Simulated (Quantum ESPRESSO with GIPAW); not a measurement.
**29Si and 17O NMR of SiO2, calculated**

Wanted: NMR shieldings for each site of SiO2.

Method: DFT, PBEsol, plane-wave PAW (pslibrary 1.0.0 recipes), scalar-relativistic, GIPAW; a patched development version of the program, in Quantum ESPRESSO with GIPAW 8.0dev (patched build).

### 1. The structure

It takes space group P-4m2 (No. 115, tetragonal). Conventional cell: a = 6.911 Å, b = 6.911 Å, c = 6.419 Å, α = 90.00°, β = 90.00°, γ = 90.00°. Si has 4 O at 1.62 Å nearest. Nearest to Si lie 4 O at 1.59 to 1.63 Å. O has 2 Si at 1.59 Å nearest. O has 2 Si at 1.63 Å nearest. Nearest to O lie 2 Si at 1.62 Å. Farther neighbours and most contacts between anions are not listed.

The cell is a computed entry of the Materials Project; it need not be the form that is stable at ambient conditions.

This structure had its atoms relaxed beforehand (DFT, PBEsol, plane-wave PAW (pslibrary 1.0.0 recipes), Quantum ESPRESSO with GIPAW), starting from the database entry, since shieldings follow bond lengths closely.

### 2. Ground state

First the ground state. The response equations take the occupied wavefunctions as exact, so conv_thr is set much tighter than for an energy. No empty states are asked for: the response is solved without them. The mesh has a spacing of 0.49 Å⁻¹ at most. The PAW files were made with ld1.x from the pslibrary 1.0.0 recipes, with GIPAW reconstruction switched on.

The input, scf.in:

```
&control
  calculation = 'scf'
  prefix = 'x'
  outdir = './tmp/'
  pseudo_dir = './'
/
&system
  ibrav = 0
  nat = 15
  ntyp = 2
  ecutwfc = 55
  ecutrho = 330
  nbnd = 40
/
&electrons
  conv_thr = 1.0d-10
  mixing_beta = 0.7
  electron_maxstep = 100
/
ATOMIC_SPECIES
  Si 28.085 Si.pbesol-n-kjpaw_psl.1.0.0-gipaw.UPF
  O 15.999 O.pbesol-n-kjpaw_psl.1.0.0-gipaw.UPF
CELL_PARAMETERS angstrom
  6.91141994 0.00000000 0.00000000
  0.00000000 6.91141994 0.00000000
  0.00000000 0.00000000 6.41851438
ATOMIC_POSITIONS crystal
  Si 0.00000000 0.00000000 0.50000000
  Si 0.73070245 -0.00000000 0.11930082
  Si 0.00000000 0.26929755 0.88069918
  Si -0.00000000 0.73070245 0.88069918
  Si 0.26929755 0.00000000 0.11930082
  O 0.00000000 0.50000000 0.87945134
  O 0.50000000 0.00000000 0.12054866
  O 0.80717837 0.80717837 0.00000000
  O 0.80717837 0.19282163 0.00000000
  O 0.19282163 0.80717837 0.00000000
  O 0.19282163 0.19282163 0.00000000
  O 0.80660531 0.00000000 0.35786772
  O -0.00000000 0.19339469 0.64213228
  O 0.00000000 0.80660531 0.64213228
  O 0.19339469 0.00000000 0.35786772
K_POINTS automatic
  2 2 2 1 1 1
```

Command:

```console
> mpirun -np 4 pw.x -nk 2 -in scf.in > scf.out
```

The program printed:

```text
using ibrav=0 with symmetry is DISCOURAGED, use correct ibrav instead

     suboptimal parallelization: some nodes have no k-points

     bravais-lattice index     =            0
     lattice parameter (alat)  =      13.0607  a.u.
     unit-cell volume          =    2069.0247 (a.u.)^3
     number of atoms/cell      =           15
     number of atomic types    =            2
     number of electrons       =        80.00
     number of Kohn-Sham states=           40
     kinetic-energy cutoff     =      55.0000  Ry
     charge density cutoff     =     330.0000  Ry
     scf convergence threshold =      1.0E-10
     mixing beta               =       0.7000
     number of iterations used =            8  plain     mixing
     Exchange-correlation= SLA-PW-PSX-PSC
                           (   1   4  10   8   0   0   0)
[...]
Si                4.00    28.08500     Si( 1.00)
     O                 6.00    15.99900     O ( 1.00)

      8 Sym. Ops. (no inversion) found
[...]
number of k points=     1
[...]
Dense  grid:   209595 G-vectors     FFT dimensions: (  75,  75,  72)

     Smooth grid:   113965 G-vectors     FFT dimensions: (  64,  64,  60)

     Check: negative core charge=   -0.000003

     Initial potential from superposition of free atoms

     starting charge      79.9973, renormalised to      80.0000
     Starting wfcs are   60 randomized atomic wfcs

     Self-consistent Calculation

     iteration #  1     ecut=    55.00 Ry     beta= 0.70
     Davidson diagonalization with overlap
     ethr =  1.00E-02,  avg # of iterations =  2.0

     negative rho (up, down):  2.461E-07 0.000E+00

     total energy              =    -637.95628808 Ry
     estimated scf accuracy    <       4.81992891 Ry

     iteration #  2     ecut=    55.00 Ry     beta= 0.70
     Davidson diagonalization with overlap
     ethr =  6.02E-03,  avg # of iterations =  6.0

     negative rho (up, down):  5.868E-07 0.000E+00

     total energy              =    -641.00011117 Ry
     estimated scf accuracy    <       1.95482361 Ry

     iteration #  3     ecut=    55.00 Ry     beta= 0.70
     Davidson diagonalization with overlap
     ethr =  2.44E-03,  avg # of iterations =  2.0

     negative rho (up, down):  6.107E-06 0.000E+00

     total energy              =    -640.92229370 Ry
     estimated scf accuracy    <       0.61343030 Ry

[...]
total energy              =    -641.46475865 Ry
[...]
iteration # 28     ecut=    55.00 Ry     beta= 0.70
     Davidson diagonalization with overlap
     ethr =  1.20E-12,  avg # of iterations =  2.0

     negative rho (up, down):  3.983E-05 0.000E+00

     total energy              =    -641.46475865 Ry
     estimated scf accuracy    <          2.9E-10 Ry

     iteration # 29     ecut=    55.00 Ry     beta= 0.70
     Davidson diagonalization with overlap
     ethr =  3.59E-13,  avg # of iterations =  6.0

     negative rho (up, down):  3.983E-05 0.000E+00

     End of self-consistent calculation
     [one-electron energies left out]

!    total energy              =    -641.46475865 Ry
     total all-electron energy =     -4396.998479 Ry
     estimated scf accuracy    <          4.7E-11 Ry

     The total energy is the sum of the following terms:
     one-electron contribution =    -449.97157922 Ry
     hartree contribution      =     258.31203668 Ry
     xc contribution           =    -106.02263515 Ry
     ewald contribution        =     -79.31223067 Ry
     one-center paw contrib.   =    -264.47035029 Ry

     convergence has been achieved in  29 iterations
[...]
JOB DONE.
```

The job ended after 67 s (4 MPI ranks of Arm Neoverse V1, shared host; peak memory 1.2 GiB).

It converged in 29 cycles to an estimated accuracy of 5e-11 Ry, on 1 irreducible k-points.

### 3. Shieldings

A uniform field breaks periodicity, so gipaw.x applies it as a wave of small q and takes the limit. It solves for the first-order states, builds the induced current and gets the field at each nucleus by Biot–Savart; the PAW spheres add what the smooth waves miss near the nuclei. pawproj makes the reconstruction use the PAW data sets' own projectors.

The input, nmr.in:

```
&inputgipaw
  job = 'nmr'
  prefix = 'x'
  tmp_dir = './tmp/'
  restart_mode = 'from_scratch'
  verbosity = 'low'
  q_gipaw = 0.01
  spline_ps = .true.
  conv_threshold = 1.0d-11
  use_nmr_macroscopic_shape = .false.
  pawproj(1) = .true.
  pawproj(2) = .true.
/
```

Command:

```console
> mpirun -np 4 gipaw.x -in nmr.in > nmr.out
```

The program printed:

```text
[banner, memory and clock lines left out]
[a note of our patched build left out]

     Parallelizing q-star over 1 images

     IMPORTANT: XC functional enforced from input :
     Exchange-correlation= PBESOL
                           (   1   4  10   8   0   0   0)
     Any further DFT definition will be discarded
     Please, verify this is what you really want

     Check: negative core charge=   -0.000003

     negative rho (up, down):  3.983E-05 0.000E+00
[...]
alpha_pv=     38.1611 eV

     spline_ps is .false., expect some extrapolation errors

     q-space interpolation up to    66.00 Rydberg

     GIPAW job: nmr
     NMR macroscopic correction: no
[...]
Computing the magnetic susceptibility     isolve=0    ethr=  0.1000E-10
     Starting from scratch
     k-point #    1 of     1      pool #  1    cpu time:       1.7

     End of magnetic susceptibility calculation

     f-sum rule (1st term):
           -75.3211          0.0000          0.0000
             0.0000        -75.3211          0.0000
             0.0000          0.0000        -75.3097

     f-sum rule (2nd term):
            -1.7303          0.0000          0.0000
             0.0000         -1.7303          0.0000
             0.0000          0.0000         -1.7311

     f-sum rule (should be   -77.0837):
           -77.0514          0.0000          0.0000
             0.0000        -77.0514          0.0000
             0.0000          0.0000        -77.0408

[... susceptibilities left out ...]
     Contributions to the NMR chemical shifts: -------------------------------

     Macroscopic shape contribution in ppm:                    0.00
             0.0000          0.0000          0.0000
             0.0000          0.0000          0.0000
             0.0000          0.0000          0.0000

     Core contribution in ppm:

     Atom  1  Si  pos: (  0.000000  0.000000  0.464341)  core sigma:         836.91
     Atom  2  Si  pos: (  0.730702  0.000000  0.110793)  core sigma:         836.91
     Atom  3  Si  pos: (  0.000000  0.269298  0.817890)  core sigma:         836.91
     Atom  4  Si  pos: (  0.000000  0.730702  0.817890)  core sigma:         836.91
     Atom  5  Si  pos: (  0.269298  0.000000  0.110793)  core sigma:         836.91
     Atom  6  O   pos: (  0.000000  0.500000  0.816731)  core sigma:         270.50
     Atom  7  O   pos: (  0.500000  0.000000  0.111951)  core sigma:         270.50
     Atom  8  O   pos: (  0.807178  0.807178  0.000000)  core sigma:         270.50
     Atom  9  O   pos: (  0.807178  0.192822  0.000000)  core sigma:         270.50
     Atom 10  O   pos: (  0.192822  0.807178  0.000000)  core sigma:         270.50
     Atom 11  O   pos: (  0.192822  0.192822  0.000000)  core sigma:         270.50
     Atom 12  O   pos: (  0.806605  0.000000  0.332345)  core sigma:         270.50
     Atom 13  O   pos: (  0.000000  0.193395  0.596337)  core sigma:         270.50
     Atom 14  O   pos: (  0.000000  0.806605  0.596337)  core sigma:         270.50
     Atom 15  O   pos: (  0.193395  0.000000  0.332345)  core sigma:         270.50

     Bare contribution in ppm:

     Atom  1  Si  pos: (  0.000000  0.000000  0.464341)  bare sigma:         -24.11
[...]
Atom  2  Si  pos: (  0.730702  0.000000  0.110793)  bare sigma:         -24.16
[...]
Atom  3  Si  pos: (  0.000000  0.269298  0.817890)  bare sigma:         -24.16
[...]
Atom  4  Si  pos: (  0.000000  0.730702  0.817890)  bare sigma:         -24.16
[...]
Atom  5  Si  pos: (  0.269298  0.000000  0.110793)  bare sigma:         -24.16
[...]
Atom  6  O   pos: (  0.000000  0.500000  0.816731)  bare sigma:          69.43
[...]
Atom  7  O   pos: (  0.500000  0.000000  0.111951)  bare sigma:          69.43
[...]
Atom  8  O   pos: (  0.807178  0.807178  0.000000)  bare sigma:          58.28
[...]
Atom  9  O   pos: (  0.807178  0.192822  0.000000)  bare sigma:          58.28
[...]
Atom 10  O   pos: (  0.192822  0.807178  0.000000)  bare sigma:          58.28
[...]
Atom 11  O   pos: (  0.192822  0.192822  0.000000)  bare sigma:          58.28
[...]
Atom 12  O   pos: (  0.806605  0.000000  0.332345)  bare sigma:          61.20
[...]
Atom 13  O   pos: (  0.000000  0.193395  0.596337)  bare sigma:          61.20
[...]
Atom 14  O   pos: (  0.000000  0.806605  0.596337)  bare sigma:          61.20
[...]
Atom 15  O   pos: (  0.193395  0.000000  0.332345)  bare sigma:          61.20
[...]
Diamagnetic contribution in ppm:

     Atom  1  Si  pos: (  0.000000  0.000000  0.464341)  dia sigma:           1.88
[...]
Atom  2  Si  pos: (  0.730702  0.000000  0.110793)  dia sigma:           1.89
[...]
Atom  3  Si  pos: (  0.000000  0.269298  0.817890)  dia sigma:           1.89
[...]
Atom  4  Si  pos: (  0.000000  0.730702  0.817890)  dia sigma:           1.89
[...]
Atom  5  Si  pos: (  0.269298  0.000000  0.110793)  dia sigma:           1.89
[...]
Atom 15  O   pos: (  0.193395  0.000000  0.332345)  para sigma:          62.53
[...]
Paramagnetic US occ-occ contribution in ppm:

     Atom  1  Si  pos: (  0.000000  0.000000  0.464341)  para_oo sigma:          -3.53
[...]
Atom  2  Si  pos: (  0.730702  0.000000  0.110793)  para_oo sigma:          -3.59
[...]
Atom  3  Si  pos: (  0.000000  0.269298  0.817890)  para_oo sigma:          -3.59
[...]
Atom  4  Si  pos: (  0.000000  0.730702  0.817890)  para_oo sigma:          -3.59
[...]
Atom  5  Si  pos: (  0.269298  0.000000  0.110793)  para_oo sigma:          -3.59
[...]
Atom  6  O   pos: (  0.000000  0.500000  0.816731)  para_oo sigma:          -2.33
[...]
Atom  7  O   pos: (  0.500000  0.000000  0.111951)  para_oo sigma:          -2.33
[...]
Atom  8  O   pos: (  0.807178  0.807178  0.000000)  para_oo sigma:          -2.12
[...]
Atom  9  O   pos: (  0.807178  0.192822  0.000000)  para_oo sigma:          -2.12
[...]
Atom 10  O   pos: (  0.192822  0.807178  0.000000)  para_oo sigma:          -2.12
[...]
Atom 11  O   pos: (  0.192822  0.192822  0.000000)  para_oo sigma:          -2.12
[...]
Atom 12  O   pos: (  0.806605  0.000000  0.332345)  para_oo sigma:          -2.18
[...]
Atom 13  O   pos: (  0.000000  0.193395  0.596337)  para_oo sigma:          -2.18
[...]
Atom 14  O   pos: (  0.000000  0.806605  0.596337)  para_oo sigma:          -2.18
[...]
Atom 15  O   pos: (  0.193395  0.000000  0.332345)  para_oo sigma:          -2.18
[...]
Paramagnetic US L_R Q_R contribution in ppm:

     Atom  1  Si  pos: (  0.000000  0.000000  0.464341)  para_lq sigma:           2.04
[...]
Atom  2  Si  pos: (  0.730702  0.000000  0.110793)  para_lq sigma:           2.21
[...]
Atom  3  Si  pos: (  0.000000  0.269298  0.817890)  para_lq sigma:           2.21
[...]
Atom  4  Si  pos: (  0.000000  0.730702  0.817890)  para_lq sigma:           2.21
[...]
Atom  5  Si  pos: (  0.269298  0.000000  0.110793)  para_lq sigma:           2.21
[...]
Atom  6  O   pos: (  0.000000  0.500000  0.816731)  para_lq sigma:        -201.15
[...]
Atom  7  O   pos: (  0.500000  0.000000  0.111951)  para_lq sigma:        -201.15
[...]
Atom  8  O   pos: (  0.807178  0.807178  0.000000)  para_lq sigma:        -203.81
[...]
Atom  9  O   pos: (  0.807178  0.192822  0.000000)  para_lq sigma:        -203.81
[...]
Atom 10  O   pos: (  0.192822  0.807178  0.000000)  para_lq sigma:        -203.81
[...]
Atom 11  O   pos: (  0.192822  0.192822  0.000000)  para_lq sigma:        -203.81
[...]
Atom 12  O   pos: (  0.806605  0.000000  0.332345)  para_lq sigma:        -202.99
[...]
Atom 13  O   pos: (  0.000000  0.193395  0.596337)  para_lq sigma:        -202.99
[...]
Atom 14  O   pos: (  0.000000  0.806605  0.596337)  para_lq sigma:        -202.99
[...]
Atom 15  O   pos: (  0.193395  0.000000  0.332345)  para_lq sigma:        -202.99
[...]
Total NMR chemical shifts in ppm: ---------------------------------------
     (adopting the Simpson convention for anisotropy and asymmetry)-----------

     Atom  1  Si  pos: (  0.000000  0.000000  0.464341)  Total sigma:         432.02
           435.2718         -0.0000          0.0000
             0.0000        435.2718         -0.0000
             0.0000          0.0000        425.5276

     Si      1    anisotropy:     -9.74    eta:    0.0000
[...]
Atom  2  Si  pos: (  0.730702  0.000000  0.110793)  Total sigma:         434.21
           447.5174         -0.0000          6.6710
             0.0000        423.5442          0.0000
             5.9851         -0.0000        431.5708

     Si      2    anisotropy:     23.27    eta:    0.3752
[...]
Atom  3  Si  pos: (  0.000000  0.269298  0.817890)  Total sigma:         434.21
[... its tensor is left out ...]
     Atom  4  Si  pos: (  0.000000  0.730702  0.817890)  Total sigma:         434.21
[... its tensor is left out ...]
     Atom  5  Si  pos: (  0.269298  0.000000  0.110793)  Total sigma:         434.21
[... its tensor is left out ...]
     Atom  6  O   pos: (  0.000000  0.500000  0.816731)  Total sigma:         235.18
           202.0540         -0.0000          0.0000
            -0.0000        297.3679          0.0000
            -0.0000          0.0000        206.1165

     O       6    anisotropy:     93.28    eta:    0.0653
[...]
Atom  7  O   pos: (  0.500000  0.000000  0.111951)  Total sigma:         235.18
[... its tensor is left out ...]
     Atom  8  O   pos: (  0.807178  0.807178  0.000000)  Total sigma:         197.81
           205.7955        -23.7703        -24.6997
           -23.7703        205.7955         24.6997
           -23.4081         23.4081        181.8313

     O       8    anisotropy:     74.17    eta:    0.3616
[...]
Atom  9  O   pos: (  0.807178  0.192822  0.000000)  Total sigma:         197.81
[... its tensor is left out ...]
     Atom 10  O   pos: (  0.192822  0.807178  0.000000)  Total sigma:         197.81
[... its tensor is left out ...]
     Atom 11  O   pos: (  0.192822  0.192822  0.000000)  Total sigma:         197.81
[... its tensor is left out ...]
     Atom 12  O   pos: (  0.806605  0.000000  0.332345)  Total sigma:         207.53
           215.7231          0.0000         35.2351
             0.0000        173.0325          0.0000
            35.5834         -0.0000        233.8238

     O      12    anisotropy:     80.69    eta:    0.2824
[...]
Atom 13  O   pos: (  0.000000  0.193395  0.596337)  Total sigma:         207.53
[... its tensor is left out ...]
     Atom 14  O   pos: (  0.000000  0.806605  0.596337)  Total sigma:         207.53
[... its tensor is left out ...]
     Atom 15  O   pos: (  0.193395  0.000000  0.332345)  Total sigma:         207.53
[... its tensor is left out ...]
```

Wall time 2 min (4 MPI ranks); peak memory 0.83 GiB.

The f-sum rule is met to 0.043 of 77.1 (0.06 %). Converged shieldings require that this miss be small, but a small miss does not prove them.

From the symmetric part of each tensor, with principal values σ11 ≤ σ22 ≤ σ33: σ_iso is their mean, the span is σ33 − σ11 and the skew 3(σ_iso − σ22)/span. (gipaw.x prints an anisotropy in another convention.)

| site | atom no. | atoms in cell | σ_iso (ppm) | span (ppm) | skew |
| --- | --- | --- | --- | --- | --- |
| Si(1) | 1 | 1 | 432.0 | 9.7 | -1.00 |
| Si(2) | 2 | 4 | 434.2 | 26.2 | 0.56 |
| O(1) | 6 | 2 | 235.2 | 95.3 | 0.91 |
| O(2) | 8 | 4 | 197.8 | 83.1 | 0.57 |
| O(3) | 12 | 4 | 207.5 | 88.3 | 0.66 |

The macroscopic shape term is switched off. For a spherical sample the valence susceptibility of this run would add about 5 ppm to every site, a rough estimate, since the susceptibility converges slowly and lacks part of the PAW terms. Differences within the crystal don't depend on it, but shieldings of different compounds can't be compared to better than a few ppm without it.

An axis of order three or more runs through Si(1), so two principal values coincide and the skew is ±1. In this run the largest span is that of O(1) (site symmetry 2mm), with principal values 202.1, 206.1 and 297.4 ppm.

How the isotropic values are made up (ppm). The core part is that of the free atom's core; bare is the current of the smooth valence states; the last two are what the PAW spheres add to the diamagnetic and the paramagnetic current:

| site | core | bare | reconstruction, dia | reconstruction, para |
| --- | --- | --- | --- | --- |
| Si(1) | 836.9 | -24.1 | 1.9 | -382.7 |
| Si(2) | 836.9 | -24.2 | 1.9 | -380.4 |
| O(1) | 270.5 | 69.4 | 18.8 | -123.6 |
| O(2) | 270.5 | 58.3 | 18.4 | -149.4 |
| O(3) | 270.5 | 61.2 | 18.5 | -142.6 |

17O also has a quadrupolar coupling here. It is not given: on PAW files the efg job of this gipaw.x leaves out the augmentation charge of neighbouring atoms and can miss by tens of per cent.

### 4. NMR parameters by site

Covalently bonded atoms count as neighbours within 1.18 times the sum of their radii. Otherwise a cation's neighbours lie within 1.2 times its shortest bond (1.3 for large cations, each anion's radius taken off where they differ), and an anion's are the cations that count it.

| site | atom no. | atoms in cell | surroundings | bonds (Å) | σ_iso (ppm) |
| --- | --- | --- | --- | --- | --- |
| Si(1) | 1 | 1 | SiO4, Q4 | 1.618 | 432.0 |
| Si(2) | 2 | 4 | SiO4, Q4 | 1.59 to 1.63 | 434.2 |
| O(1) | 6 | 2 | bridging Si-O-Si, 179° | 1.595 | 235.2 |
| O(2) | 8 | 4 | bridging Si-O-Si, 139° | 1.625 | 197.8 |
| O(3) | 12 | 4 | bridging Si-O-Si, 143° | 1.618 | 207.5 |

The 2 Si sites spread over 2.2 ppm in shielding, from Si(1) (least shielded) to Si(2). The 3 O sites spread over 37.4 ppm in shielding, from O(2) (least shielded) to O(1).

Simulated spectrum: 29Si MAS at 30 kHz, 7.05 T (59.7 MHz), lines broadened by 0.8 ppm; the axis counts ppm from the isotropic position of Si(2), as −Δσ; rigid lattice, with dipolar and J couplings left out. Its lines over 1.5 % of the strongest:

| offset (ppm) | area |
| --- | --- |
| 2.2 | 0.25 |
| 0.0 | 1.00 |

At this broadening the 2 isotropic lines are resolved.

### 5. Cost against result

Each row names what was changed: another functional shows how far the paramagnetic term hangs on the exchange-correlation form.

Changes of σ_iso (ppm) against the run above (PBEsol, cutoffs 55 and 330 Ry, mesh 2×2×2, 12 min). Times are CPU times of pw.x and gipaw.x together, on 4 MPI ranks of Arm Neoverse V1, shared host; on a shared host they are rough.

| run | CPU time | f-sum miss | Si(1) | Si(2) | O(1) | O(2) | O(3) |
| --- | --- | --- | --- | --- | --- | --- | --- |
| PBE | 12 min | 0.041 | +4.0 | +4.1 | +4.0 | +5.6 | +5.1 |

### 6. What came out

```json
{
 "29Si shielding without shape term": "432.0, 434.2 ppm",
 "17O shielding without shape term": "197.8, 207.5, 235.2 ppm"
}
```

In words: 29Si has 2 sites, in the ratio 1:4: Si(1) (SiO4, Q4) at a shielding of 432.0 and Si(2) (SiO4, Q4) at a shielding of 434.2 ppm, shape term left out. A shift needs a reference, δ = σ_ref − σ, fixed on measured compounds; for 29Si of this kind at this level too few were at hand, or they scattered too widely about a line, so none is given. A finer mesh and a higher cutoff were not carried through on these files. The largest change with the functional is 5.6 ppm in absolute shielding; part of that drops out once each functional has its own reference line. This build of gipaw.x prints that it is not audited and that its numbers are no references by themselves. It also reports spline_ps as false although the input sets it; why was not traced.

[Banner, clock, file and message-heading lines were taken out of the pw.x and gipaw.x logs.]

[Logs are printed without paths, hosts, clocks, repeated set-up lines and the standing remarks that a program may print on its own settings, such as how far it seeks lower states.]

[Hosts, paths, dates, database ids (printed as entryN), source tags and the programs' standing remarks are cut or masked in the printed files.]

[Where no reference line passes its bar on scatter, no shift is given, so a measured shift of this compound may stand uncompared.]
